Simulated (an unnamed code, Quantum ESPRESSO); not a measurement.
## MgCd (Pm-3m): faulty phonon inputs

What do faulty inputs do to a phonon run on MgCd (Pm-3m)?

Method: DFT PBEsol, scalar-relativistic, plane waves, PseudoDojo norm-conserving pseudopotentials, in Quantum ESPRESSO 7.5.

**1. Set-up**

The structure is cubic, space group Pm-3m (No. 221). The conventional cell has a = 3.455 Å, b = 3.455 Å, c = 3.455 Å, α = 90.00°, β = 90.00°, γ = 90.00°. Mg has 8 Cd at 2.99 Å nearest. Nearest to Cd lie 8 Mg at 2.99 Å. Farther neighbours are not listed.

Structure file:

```cif
data_structure
_symmetry_space_group_name_H-M 'Pm-3m'
_symmetry_Int_Tables_number 221
_cell_length_a 3.4546
_cell_length_b 3.4546
_cell_length_c 3.4546
_cell_angle_alpha 90.000
_cell_angle_beta 90.000
_cell_angle_gamma 90.000
_cell_volume 41.23
loop_
_atom_site_label
_atom_site_type_symbol
_atom_site_symmetry_multiplicity
_atom_site_Wyckoff_symbol
_atom_site_fract_x
_atom_site_fract_y
_atom_site_fract_z
_atom_site_occupancy
Mg1 Mg 1 b 0.50000 0.50000 0.50000 1
Cd1 Cd 1 a 0.00000 0.00000 0.00000 1
```

**2. Ground state**

The response is built on this ground state, so it is converged far tighter than an energy would need. Occupations are smeared.

Input file scf.in:

```
&CONTROL
  calculation = 'scf'
  prefix      = 'x'
  outdir      = './tmp'
  pseudo_dir  = './pseudo'
  tprnfor     = .true.
  tstress     = .true.
/
&SYSTEM
  ibrav       = 0
  nat         = 2
  ntyp        = 2
  ecutwfc     = 102.0
  occupations = 'smearing'
  smearing    = 'mv'
  degauss     = 0.02
/
&ELECTRONS
  conv_thr         = 1.0d-12
  mixing_beta      = 0.7
  electron_maxstep = 100
/
ATOMIC_SPECIES
 Mg     24.3050  Mg.upf
 Cd    112.4140  Cd.upf
CELL_PARAMETERS angstrom
     3.454648048    0.000000000    0.000000000
     0.000000000    3.454648048    0.000000000
     0.000000000    0.000000000    3.454648048
ATOMIC_POSITIONS crystal
 Mg     0.500000000   0.500000000   0.500000000
 Cd     0.000000000   0.000000000   0.000000000
K_POINTS automatic
 10 10 10 0 0 0
```

The run is started by

```console
OMP_NUM_THREADS=1 mpirun -n 4 pw.x -nk 4 -in scf.in > scf.out
```

Log:

```text
[banners, grids, parts of the stress and lines that vanish by symmetry left out]
Program PWSCF v.7.5
     Message from routine setup:
     using ibrav=0 with symmetry is DISCOURAGED, use correct ibrav instead
[...]
kinetic-energy cutoff     =     102.0000  Ry
     charge density cutoff     =     408.0000  Ry
     scf convergence threshold =      1.0E-12
[...]
Exchange-correlation= PBESOL
                           (   1   4  10   8   0   0   0)
[...]
48 Sym. Ops., with inversion, found
[...]
number of k points=    56  Marzari-Vanderbilt smearing, width (Ry)=  0.0200
[...]
End of self-consistent calculation
[...]
the Fermi energy is    11.0863 ev
!    total energy              =    -469.04118727 Ry
[...]
convergence has been achieved in  10 iterations
[...]
atom    1 type  1   force =     0.00000000    0.00000000    0.00000000
     atom    2 type  2   force =     0.00000000    0.00000000    0.00000000
     Total force =     0.000000     Total SCF correction =     0.000000
[...]
total   stress  (Ry/bohr**3)                   (kbar)     P=       -0.17
[...]
XML data file, charge density, pseudopotentials, collected wavefunctions

   JOB DONE.
```

It took 18 s on 4 MPI ranks of Arm Neoverse V2, shared host.

Numbers from this step:

```yaml
volume_per_atom: 20.61 Å³
pressure: -0.017 GPa
gap_on_the_k_mesh: 0 eV
```

The cell stands at -0.017 GPa, close enough for phonons.

**3. Zone-centre response**

At q = 0 one unit cell holds all displacements; symmetry groups them into irreducible representations that are solved one by one. With smeared occupations no response to a homogeneous field can be asked.

Input file ph.in:

```
phonons
&INPUTPH
  prefix       = 'x'
  outdir       = './tmp'
  fildyn       = 'g.dyn'
  tr2_ph       = 1.0d-18
  alpha_mix(1) = 0.4
  nmix_ph      = 8
/
0.000000000000 0.000000000000 0.000000000000
```

The run is started by

```console
OMP_NUM_THREADS=1 mpirun -n 4 ph.x -nk 4 -in ph.in > ph.out
```

Log:

```text
[banners, grids, parts of the stress and lines that vanish by symmetry left out]
[banner, memory and clock lines left out]
Program PHONON v.7.5

     ./tmp/x.save/

     IMPORTANT: XC functional enforced from input :
     Exchange-correlation= PBESOL
                           (   1   4  10   8   0   0   0)
     Any further DFT definition will be discarded
     Please, verify this is what you really want

     G-vector sticks info

     Reading collected, re-writing distributed wavefunctions in ./tmp/

     Number and degeneracy of irreps per q-point
       N         xq(1)         xq(2)         xq(3)   N irreps
       1   0.000000000   0.000000000   0.000000000       2
        3   3

     Calculation of q =    0.0000000   0.0000000   0.0000000

     phonons

     bravais-lattice index     =            0
     lattice parameter (alat)  =       6.5283  a.u.
     unit-cell volume          =     278.2326 (a.u.)^3
     number of atoms/cell      =            2
     number of atomic types    =            2
     kinetic-energy cut-off    =     102.0000  Ry
     charge density cut-off    =     408.0000  Ry
     convergence threshold     =      1.0E-18
     beta                      =       0.4000
     number of iterations used =            8
     Exchange-correlation= PBESOL
                           (   1   4  10   8   0   0   0)

     celldm(1)=    6.52834  celldm(2)=    0.00000  celldm(3)=    0.00000
     celldm(4)=    0.00000  celldm(5)=    0.00000  celldm(6)=    0.00000

     crystal axes: (cart. coord. in units of alat)
               a(1) = (  1.0000  0.0000  0.0000 )
               a(2) = (  0.0000  1.0000  0.0000 )
               a(3) = (  0.0000  0.0000  1.0000 )

     reciprocal axes: (cart. coord. in units 2 pi/alat)
               b(1) = (  1.0000  0.0000  0.0000 )
               b(2) = (  0.0000  1.0000  0.0000 )
               b(3) = (  0.0000  0.0000  1.0000 )

     Atoms inside the unit cell:

     Cartesian axes

     site n.  atom      mass           positions (alat units)
        1  Mg     24.3050   tau(    1) = (    0.50000    0.50000    0.50000  )
        2  Cd    112.4140   tau(    2) = (    0.00000    0.00000    0.00000  )

     Computing dynamical matrix for
                    q = (   0.0000000   0.0000000   0.0000000 )

     49 Sym.Ops. (with q -> -q+G )

     G cutoff =  440.4593  (  38641 G-vectors)     FFT grid: ( 45, 45, 45)

     number of k points=    56  Marzari-Vanderbilt smearing, width (Ry)=  0.0200
                       cart. coord. in units 2pi/alat
        k(    1) = (   0.0000000   0.0000000   0.0000000), wk =   0.0020000
        k(    2) = (   0.0000000   0.0000000   0.1000000), wk =   0.0120000
        k(    3) = (   0.0000000   0.0000000   0.2000000), wk =   0.0120000
        [... further k-points left out ...]

     PseudoPot. # 1 for Mg read from file:
     ./pseudo/Mg.upf
     Pseudo is Norm-conserving, Zval = 10.0
     Using radial grid of 1510 points,  4 beta functions with:
                l(1) =   0
                l(2) =   0
                l(3) =   1
                l(4) =   1

     PseudoPot. # 2 for Cd read from file:
     ./pseudo/Cd.upf
     Pseudo is Norm-conserving + core correction, Zval = 20.0
     Using radial grid of 1368 points,  6 beta functions with:
                l(1) =   0
                l(2) =   0
                l(3) =   1
                l(4) =   1
                l(5) =   2
                l(6) =   2

     Mode symmetry, O_h (m-3m)  point group:

     Atomic displacements:
     There are    2 irreducible representations

     Representation     1      3 modes -  To be done

     Representation     2      3 modes -  To be done

     Alpha used in Ewald sum =   2.8000

     Representation #   1 modes #   1   2   3

     Self-consistent Calculation
      iter #   1   av.it.:   8.7
      thresh= 1.000E-02 alpha_mix =  0.400 |ddv_scf|^2 =  8.631E-06
      iter #   2   av.it.:  12.3
      thresh= 2.938E-04 alpha_mix =  0.400 |ddv_scf|^2 =  2.213E-07
      iter #   3   av.it.:  12.5
      thresh= 4.704E-05 alpha_mix =  0.400 |ddv_scf|^2 =  1.082E-08
      iter #   4   av.it.:  13.1
      thresh= 1.040E-05 alpha_mix =  0.400 |ddv_scf|^2 =  1.564E-10
      iter #   5   av.it.:  13.5
      thresh= 1.251E-06 alpha_mix =  0.400 |ddv_scf|^2 =  4.015E-12
      iter #   6   av.it.:  13.3
      thresh= 2.004E-07 alpha_mix =  0.400 |ddv_scf|^2 =  3.384E-13
      iter #   7   av.it.:  14.0
      thresh= 5.817E-08 alpha_mix =  0.400 |ddv_scf|^2 =  2.536E-15
      iter #   8   av.it.:  13.8
      thresh= 5.036E-09 alpha_mix =  0.400 |ddv_scf|^2 =  7.627E-17
      iter #   9   av.it.:  13.5
      thresh= 8.733E-10 alpha_mix =  0.400 |ddv_scf|^2 =  7.702E-18
      iter #  10   av.it.:  13.6
      thresh= 2.775E-10 alpha_mix =  0.400 |ddv_scf|^2 =  2.494E-20

     End of self-consistent calculation

     Convergence has been achieved

     Representation #   2 modes #   4   5   6

     Self-consistent Calculation
      iter #   1   av.it.:   6.7
      thresh= 1.000E-02 alpha_mix =  0.400 |ddv_scf|^2 =  1.640E-06
      iter #   2   av.it.:  11.6
      thresh= 1.280E-04 alpha_mix =  0.400 |ddv_scf|^2 =  2.314E-07
      iter #   3   av.it.:  11.7
      thresh= 4.811E-05 alpha_mix =  0.400 |ddv_scf|^2 =  7.101E-09
      iter #   4   av.it.:  12.8
      thresh= 8.427E-06 alpha_mix =  0.400 |ddv_scf|^2 =  3.409E-10
      iter #   5   av.it.:  13.0
      thresh= 1.846E-06 alpha_mix =  0.400 |ddv_scf|^2 =  6.635E-12
      iter #   6   av.it.:  12.9
      thresh= 2.576E-07 alpha_mix =  0.400 |ddv_scf|^2 =  6.492E-13
      iter #   7   av.it.:  13.4
      thresh= 8.057E-08 alpha_mix =  0.400 |ddv_scf|^2 =  9.095E-15
      iter #   8   av.it.:  14.0
      thresh= 9.537E-09 alpha_mix =  0.400 |ddv_scf|^2 =  3.861E-17
      iter #   9   av.it.:  12.4
      thresh= 6.214E-10 alpha_mix =  0.400 |ddv_scf|^2 =  9.735E-18
      iter #  10   av.it.:  13.0
      thresh= 3.120E-10 alpha_mix =  0.400 |ddv_scf|^2 =  3.739E-20

     End of self-consistent calculation

     Convergence has been achieved

     Number of q in the star =    1
     List of q in the star:
          1   0.000000000   0.000000000   0.000000000

     Diagonalizing the dynamical matrix

     q = (    0.000000000   0.000000000   0.000000000 )

 **************************************************************************
     freq (    1) =      -0.840986 [THz] =     -28.052282 [cm-1]
     freq (    2) =      -0.840986 [THz] =     -28.052282 [cm-1]
     freq (    3) =      -0.840986 [THz] =     -28.052282 [cm-1]
     freq (    4) =       5.367609 [THz] =     179.044160 [cm-1]
     freq (    5) =       5.367609 [THz] =     179.044160 [cm-1]
     freq (    6) =       5.367609 [THz] =     179.044160 [cm-1]
 **************************************************************************

     Mode symmetry, O_h (m-3m)  point group:

     freq (   1-   3) =        -28.1  [cm-1]   --> T_1u G_15  G_4- I
     freq (   4-   6) =        179.0  [cm-1]   --> T_1u G_15  G_4- I
```

Elapsed: 5.4 min, on 4 MPI ranks.

Read from the output:

```yaml
largest_acoustic_frequency_at_the_zone_centre_before_the_sum_rule: -28.05 cm⁻¹
highest_optical_zone_centre_mode_no_lo_to_term: 179.0 cm⁻¹
lowest_optical_zone_centre_mode: 179.0 cm⁻¹
```

The acoustic modes at Γ come out as far as 28.1 cm⁻¹ from zero, where they should vanish, a sizeable error of basis and grid or of the response kernel of this functional.

**4. Zone-centre response: a threshold far too loose**

A fault is put into the input on purpose.

It starts from a fresh copy of the ground state of step 2.

Input file ph.in:

```
phonons
&INPUTPH
  prefix       = 'x'
  outdir       = './tmp'
  fildyn       = 'b.dyn'
  tr2_ph       = 1.0d-04
  alpha_mix(1) = 0.4
  nmix_ph      = 8
/
0.000000000000 0.000000000000 0.000000000000
```

Log:

```text
[banners, grids, parts of the stress and lines that vanish by symmetry left out]
[banner, memory and clock lines left out]
Program PHONON v.7.5

     ./tmp/x.save/

     IMPORTANT: XC functional enforced from input :
     Exchange-correlation= PBESOL
                           (   1   4  10   8   0   0   0)
     Any further DFT definition will be discarded
     Please, verify this is what you really want

     G-vector sticks info

     Reading collected, re-writing distributed wavefunctions in ./tmp/

     Number and degeneracy of irreps per q-point
       N         xq(1)         xq(2)         xq(3)   N irreps
       1   0.000000000   0.000000000   0.000000000       2
        3   3

     Calculation of q =    0.0000000   0.0000000   0.0000000

     phonons

     bravais-lattice index     =            0
     lattice parameter (alat)  =       6.5283  a.u.
     unit-cell volume          =     278.2326 (a.u.)^3
     number of atoms/cell      =            2
     number of atomic types    =            2
     kinetic-energy cut-off    =     102.0000  Ry
     charge density cut-off    =     408.0000  Ry
     convergence threshold     =      1.0E-04
     beta                      =       0.4000
     number of iterations used =            8
     Exchange-correlation= PBESOL
                           (   1   4  10   8   0   0   0)

     celldm(1)=    6.52834  celldm(2)=    0.00000  celldm(3)=    0.00000
     celldm(4)=    0.00000  celldm(5)=    0.00000  celldm(6)=    0.00000

     crystal axes: (cart. coord. in units of alat)
               a(1) = (  1.0000  0.0000  0.0000 )
               a(2) = (  0.0000  1.0000  0.0000 )
               a(3) = (  0.0000  0.0000  1.0000 )

     reciprocal axes: (cart. coord. in units 2 pi/alat)
               b(1) = (  1.0000  0.0000  0.0000 )
               b(2) = (  0.0000  1.0000  0.0000 )
               b(3) = (  0.0000  0.0000  1.0000 )

     Atoms inside the unit cell:

     Cartesian axes

     site n.  atom      mass           positions (alat units)
        1  Mg     24.3050   tau(    1) = (    0.50000    0.50000    0.50000  )
        2  Cd    112.4140   tau(    2) = (    0.00000    0.00000    0.00000  )

     Computing dynamical matrix for
                    q = (   0.0000000   0.0000000   0.0000000 )

     49 Sym.Ops. (with q -> -q+G )

     G cutoff =  440.4593  (  38641 G-vectors)     FFT grid: ( 45, 45, 45)

     number of k points=    56  Marzari-Vanderbilt smearing, width (Ry)=  0.0200
                       cart. coord. in units 2pi/alat
        k(    1) = (   0.0000000   0.0000000   0.0000000), wk =   0.0020000
        k(    2) = (   0.0000000   0.0000000   0.1000000), wk =   0.0120000
        k(    3) = (   0.0000000   0.0000000   0.2000000), wk =   0.0120000
        [... further k-points left out ...]

     PseudoPot. # 1 for Mg read from file:
     ./pseudo/Mg.upf
     Pseudo is Norm-conserving, Zval = 10.0
     Using radial grid of 1510 points,  4 beta functions with:
                l(1) =   0
                l(2) =   0
                l(3) =   1
                l(4) =   1

     PseudoPot. # 2 for Cd read from file:
     ./pseudo/Cd.upf
     Pseudo is Norm-conserving + core correction, Zval = 20.0
     Using radial grid of 1368 points,  6 beta functions with:
                l(1) =   0
                l(2) =   0
                l(3) =   1
                l(4) =   1
                l(5) =   2
                l(6) =   2

     Mode symmetry, O_h (m-3m)  point group:

     Atomic displacements:
     There are    2 irreducible representations

     Representation     1      3 modes -  To be done

     Representation     2      3 modes -  To be done

     Alpha used in Ewald sum =   2.8000

     Representation #   1 modes #   1   2   3

     Self-consistent Calculation
      iter #   1   av.it.:   8.7
      thresh= 1.000E-02 alpha_mix =  0.400 |ddv_scf|^2 =  8.631E-06

     End of self-consistent calculation

     Convergence has been achieved

     Representation #   2 modes #   4   5   6

     Self-consistent Calculation
      iter #   1   av.it.:   6.7
      thresh= 1.000E-02 alpha_mix =  0.400 |ddv_scf|^2 =  1.640E-06

     End of self-consistent calculation

     Convergence has been achieved

     Number of q in the star =    1
     List of q in the star:
          1   0.000000000   0.000000000   0.000000000

     Diagonalizing the dynamical matrix

     q = (    0.000000000   0.000000000   0.000000000 )

 **************************************************************************
     freq (    1) =    -254.087054 [THz] =   -8475.431815 [cm-1]
     freq (    2) =    -254.087054 [THz] =   -8475.431815 [cm-1]
     freq (    3) =    -254.087054 [THz] =   -8475.431815 [cm-1]
     freq (    4) =    -178.144176 [THz] =   -5942.250080 [cm-1]
     freq (    5) =    -178.144176 [THz] =   -5942.250080 [cm-1]
     freq (    6) =    -178.144176 [THz] =   -5942.250080 [cm-1]
 **************************************************************************

     Mode symmetry, O_h (m-3m)  point group:

     freq (   1-   3) =      -8475.4  [cm-1]   --> T_1u G_15  G_4- I
     freq (   4-   6) =      -5942.3  [cm-1]   --> T_1u G_15  G_4- I
```

It took 24 s on 4 MPI ranks.

The program raised no error, yet the settings are not those of a careful run.

The fault: a threshold far too loose; the modes run from -8475 to -5942 cm⁻¹, where the sound run has -28 to 179 cm⁻¹.

The self-consistent response stops after a few iterations; the threshold belongs many orders lower.

**5. Ground state: Gamma-only wave functions**

scf.in: that of step 2 with these lines changed.

```diff
@@ -18,5 +18,5 @@
 &ELECTRONS
-  conv_thr         = 1.0d-12
+  conv_thr         = 1.0d-10
   mixing_beta      = 0.7
-  electron_maxstep = 100
+  electron_maxstep = 60
 /
@@ -32,3 +32,2 @@
  Cd     0.000000000   0.000000000   0.000000000
-K_POINTS automatic
- 10 10 10 0 0 0
+K_POINTS gamma
```

The run is started by

```console
OMP_NUM_THREADS=1 mpirun -n 4 pw.x -nk 1 -in scf.in > scf.out
```

Log:

```text
[banners, grids, parts of the stress and lines that vanish by symmetry left out]
[banner, memory and clock lines left out]
Program PWSCF v.7.5

[...]
kinetic-energy cutoff     =     102.0000  Ry
     charge density cutoff     =     408.0000  Ry
     scf convergence threshold =      1.0E-10
[...]
Exchange-correlation= PBESOL
                           (   1   4  10   8   0   0   0)
[...]
48 Sym. Ops., with inversion, found
[...]
number of k points=     1  Marzari-Vanderbilt smearing, width (Ry)=  0.0200
[...]
End of self-consistent calculation
[...]
the Fermi energy is    14.7889 ev
!    total energy              =    -468.74944937 Ry
[...]
convergence has been achieved in   9 iterations
[...]
atom    1 type  1   force =     0.00000000    0.00000000    0.00000000
     atom    2 type  2   force =     0.00000000    0.00000000    0.00000000
     Total force =     0.000000     Total SCF correction =     0.000005
[...]
total   stress  (Ry/bohr**3)                   (kbar)     P=       83.76
[...]
XML data file, charge density, pseudopotentials, collected wavefunctions
```

The job ended after 0.92 s (4 MPI ranks; 3.3 s of CPU time).

The run ended normally, but on settings that are not sound.

The fault: Gamma-only wave functions; the pressure is 8.376 GPa against -0.017 GPa in the sound run.

ph.x needs complex wavefunctions on a k mesh.

**6. Zone-centre response: Gamma-only wave functions**

The response is run on the faulty ground state of the step before.

It starts from a fresh copy of the ground state of step 5.

ph.in: that of step 4 with these lines changed.

```diff
@@ -5,5 +5,6 @@
   fildyn       = 'b.dyn'
-  tr2_ph       = 1.0d-04
+  tr2_ph       = 1.0d-18
   alpha_mix(1) = 0.4
   nmix_ph      = 8
+  niter_ph     = 50
 /
```

The run is started by

```console
OMP_NUM_THREADS=1 mpirun -n 4 ph.x -nk 1 -in ph.in > ph.out
```

Log:

```text
[banner, memory and clock lines left out]
Program PHONON v.7.5

     ./tmp/x.save/

     IMPORTANT: XC functional enforced from input :
     Exchange-correlation= PBESOL
                           (   1   4  10   8   0   0   0)
     Any further DFT definition will be discarded
     Please, verify this is what you really want

     Reading collected, re-writing distributed wavefunctions in ./tmp/

 %%%%%%%%%%%%%%%%%%%%%%%%%%%%%%%%%%%%%%%%%%%%%%%%%%%%%%%%%%%%%%%%%%%%%%%%%%%%%%
     Error in routine phq_readin (1):
     cannot start from pw.x data file using Gamma-point tricks
 %%%%%%%%%%%%%%%%%%%%%%%%%%%%%%%%%%%%%%%%%%%%%%%%%%%%%%%%%%%%%%%%%%%%%%%%%%%%%%

     stopping ...
```

Wall time 0.59 s (4 MPI ranks).

The program refused the input: “Error in routine phq_readin (1): cannot start from pw.x data file using Gamma-point tricks”.

The fault: Gamma-only wave functions.

ph.x needs complex wavefunctions on a k mesh.

**7. What came out**

| Quantity | Value |
| --- | --- |
| A threshold far too loose (ph.x) | ran to the end; the modes run from -8475 to -5942 cm⁻¹, where the sound run has -28 to 179 cm⁻¹ |
| Gamma-only wave functions (pw.x) | ran to the end; the pressure is 8.376 GPa against -0.017 GPa in the sound run |
| Gamma-only wave functions (ph.x) | refused: Error in routine phq_readin (1): cannot start from pw.x data file using Gamma-point tricks |

**Reading.** An error message ends the chain for Gamma-only wave functions. It runs on without an error for a threshold far too loose; there the results, not the exit status, have to be read.

[Host names and launcher messages were left out of these logs when they were recorded.]

[Logs are printed without paths, hosts, clocks, repeated set-up lines and the standing remarks that a program may print on its own settings, such as how far it seeks lower states.]

[Hosts, paths, dates, database ids (printed as entryN), source tags and the programs' standing remarks are cut or masked in the printed files.]
